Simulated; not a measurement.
# Irreducible k-points of a Γ-centred 10×10×10 mesh in zinc-blende boron phosphide

A band-structure calculation on boron phosphide solves the one-electron equations at every inequivalent point of a mesh in reciprocal space, and its cost is close to proportional to the number of those points. How many remain when the crystal's symmetry and time reversal have been used? The answer also shows what is lost when a displaced atom or a strain lowers the symmetry.

## Which k-points share their energies

Let ψ be a Bloch state of energy E_n(k), so that for every lattice vector T

ψ(r + T) = exp(ik·T) ψ(r).

A point operation R of the crystal leaves the Hamiltonian unchanged, so φ(r) = ψ(R⁻¹r) has the same energy. Under a translation,

φ(r + T) = ψ(R⁻¹r + R⁻¹T) = exp(ik·R⁻¹T) φ(r) = exp(i(Rk)·T) φ(r).

Thus φ belongs to Rk, and

E_n(Rk) = E_n(k).

In a non-magnetic crystal without spin–orbit coupling the Hamiltonian is real. The complex conjugate ψ* then has the same energy and belongs to −k:

E_n(−k) = E_n(k).

With spin–orbit coupling the time-reversed spinor takes the place of ψ*, and the relation stands. Zinc blende has no inversion centre, so time reversal doubles the group acting on k. We call the enlarged group G. Points that differ by a reciprocal-lattice vector are the same point, written k ≡ k′.

## Counting the sets of equivalent points

Let G_k be the set of operations that leave k in place. Two images Rk and R′k coincide exactly when R⁻¹R′ lies in G_k, so k has |G|/|G_k| distinct images. If each mesh point is given the weight |G_k|/|G|, every set of equivalent points contributes one in total:

N_irr = Σ_k |G_k|/|G|.

Here |G_k| is the number of operations R with Rk ≡ k. Summing over k first, for each R, gives Burnside's lemma:

N_irr = (1/|G|) Σ_R F(R),

where F(R) is the number of mesh points that R leaves in place. The identity alone gives the lower bound N/|G|, which would be exact if every point had |G| images.

## Fixed points on the face-centred cubic mesh

In units of 2π/a, the reciprocal vectors of the primitive cell are

b₁ = (−1, 1, 1), b₂ = (1, −1, 1), b₃ = (1, 1, −1).

With b₄ = −(b₁ + b₂ + b₃) = (−1, −1, −1), the four vectors point to the corners of a tetrahedron. The point operations of zinc blende are the permutations of these corners, and G contains each permutation with either sign.

For n divisions along each vector, a mesh point is

k = (m₁b₁ + m₂b₂ + m₃b₃ + m₄b₄)/n, with m₄ = 0.

Since the four vectors sum to zero, adding the same integer c to all four coefficients changes nothing. A permutation π with sign s = ±1 therefore fixes k when

s m_π(i) ≡ m_i + c (modulo n), for i = 1 to 4.

We solve this for even n, with one representative of each type:

- **No exchange.** For s = +1 all n³ points are fixed. For s = −1, the inversion, each 2m_i ≡ 0, which gives 2 × 2 × 2 = 8 points.
- **Exchange of 1 and 2 (6 permutations).** For s = +1, a mirror, m₁ ≡ m₂ and m₃ is free: n² points. For s = −1, a twofold rotation, m₁ ≡ −m₂ and 2m₃ ≡ 0: 2n points.
- **Exchange of 1 with 2 and of 3 with 4 (3 permutations).** For s = +1, a twofold rotation, 2m₃ ≡ 0 and m₂ ≡ m₁ + m₃: 2n points. For s = −1, a mirror, m₃ ≡ m₁ + m₂: n² points.
- **Cycle of three (8 permutations).** For s = +1, a threefold rotation, m₁ ≡ m₂ ≡ m₃: n points. For s = −1, a threefold rotoinversion, m₁ ≡ −m₂ ≡ m₃ and 2m₁ ≡ 0: 2 points.
- **Cycle of four (6 permutations).** For s = +1, a fourfold rotoinversion, the coefficients are c, 2c, 3c, 0 with 4c ≡ 0: 2 points, or 4 if n is divisible by 4. For s = −1, a fourfold rotation, they are −c, 0, −c, 0 with c free: n points.

## The mesh for boron phosphide

| quantity | symbol | value | unit | origin |
| --- | --- | --- | --- | --- |
| divisions along reciprocal vector 1 | n_1 | 10 | – | setting of the run |
| divisions along reciprocal vector 2 | n_2 | 10 | – | setting of the run |
| divisions along reciprocal vector 3 | n_3 | 10 | – | setting of the run |
| order of the point group | ∣P∣ | 24 | – | from the space group |
| order of the group acting on k (point group with k → −k added) | ∣G∣ | 48 | – | from the space group |
| mesh points with k ≡ −k | F(I) | 8 | – | 2 for each even division and 1 for each odd one, multiplied |

The full mesh has

N = n₁n₂n₃ = 10 × 10 × 10 = 1000 points.

The rough division gives

N/|G| = 1000/48 = 20.8.

This is not a whole number, so some points must have fewer than 48 images. With n = 10, the fixed points are as follows.

operations of G on this mesh, gathered by kind and by the number of mesh points that each leaves in place (from the rotation matrices in the basis of the cell: F counts the solutions of (Rᵀ − 1)k = integer vector on the mesh):

| kind of operation | number of operations | fixed points F of each | product |
| --- | --- | --- | --- |
| identity | 1 | 1000 | 1000 |
| mirror | 9 | 100 | 900 |
| twofold rotation | 9 | 20 | 180 |
| fourfold rotation | 6 | 10 | 60 |
| threefold rotation | 8 | 10 | 80 |
| inversion | 1 | 8 | 8 |
| fourfold rotoinversion | 6 | 2 | 12 |
| threefold rotoinversion | 8 | 2 | 16 |

The last column adds up to

Σ_R F(R) = 2256,

and the exact count is

N_irr = 2256/48 = 47.

The saving against the full mesh is

N/N_irr = 1000/47 = 21.3,

which is a share

η = 21.3/48 = 0.44

of the ideal saving. With time reversal alone, the group holds only the identity and k → −k, and the lemma gives

N_TR = (N + F(I))/2 = (1000 + 8)/2 = 504.

| step | symbol | value | unit |
| --- | --- | --- | --- |
| points in the mesh | N | 1000 | – |
| rough estimate | N/∣G∣ | 20.8 | – |
| sum of the products | Σ_R F(R) | 2256 | – |
| irreducible k-points | N_irr | 47 | – |
| saving against the full mesh | N/N_irr | 21.3 | – |
| share of the ideal saving that is reached | η | 0.44 | – |
| count with time reversal alone | N_TR | 504 | – |

| quantity | this estimate | held against | unit | estimate less reference |
| --- | --- | --- | --- | --- |
| irreducible k-points, against the number that the program reduced the mesh to | 47 | 47 (a) | – | 0 |
| rough estimate, against the same number | 20.8 | 47 (a) | – | −26.2 (−56 %) |

(a) Full calculation: unnamed code, DFT LDA, scalar-relativistic, plane waves, PAW; PAW set soft_1.

## What the comparison shows

The reference is the number of points to which the program reduced the same mesh in its LDA run. It is itself a symmetry count and doesn't depend on the functional. Agreement must therefore be exact, and it is. It tests the counting and shows that the program used time reversal: without it, general points k and −k would remain separate and the count would be higher.

The rough division falls short by 26.2 points, or 56 %. The derivation fixes the cause: the identity supplies only 1000 of the sum of 2256, and the mirrors supply the largest part of the rest, 900. Divided by 48, the mirror term accounts for about 19 of the missing 26 points.

So 47 points need to be calculated. If a distortion removes every point operation but leaves the crystal non-magnetic, the same mesh needs 504, and a ground-state run costs roughly eleven times as much. If magnetic order also removes the equivalence of k and −k, all 1000 remain.

## The limiting input and the scaling

The divisions are exact integers, so the only input that can spoil the count is the group G. It must be the symmetry of the structure actually calculated, including any displacement or strain. If half of its operations are lost, each set of equivalent points splits into at most two, so the count at most doubles.

For a fixed group, the fixed-point counts above give, for even n not divisible by 4,

N_irr = (n³ + 9n² + 32n + 36)/48.

If n is divisible by 4, the constant 36 becomes 48. The mirror term is 9/n of the leading term, almost as large as it at n = 10. The count therefore grows at first more slowly than n³, roughly as n to the power 2.3 near this mesh, and the saving approaches 48 only when n is much larger than 9.

Measured cost of this study's runs, whether or not they are used above (LDA, BP, 2 atoms, cutoff 420 eV), all on 4 threads of Intel Xeon Platinum 8375C at 2.90GHz (Ice Lake), shared host:

| run | k-mesh | runs | wall time |
| --- | --- | --- | --- |
| SCF and states at listed k-points, from a saved state | 10×10×10 | 1 | 0.49 s |
| relaxation of atoms and states at listed k-points | 8×8×8 | 2 | 1.6 to 1.7 s each |

Each time is that of one step. Some steps read the files of earlier runs, which need not all be listed here.

[Starting structures of one or more of these runs were taken from the Crystallography Open Database.]
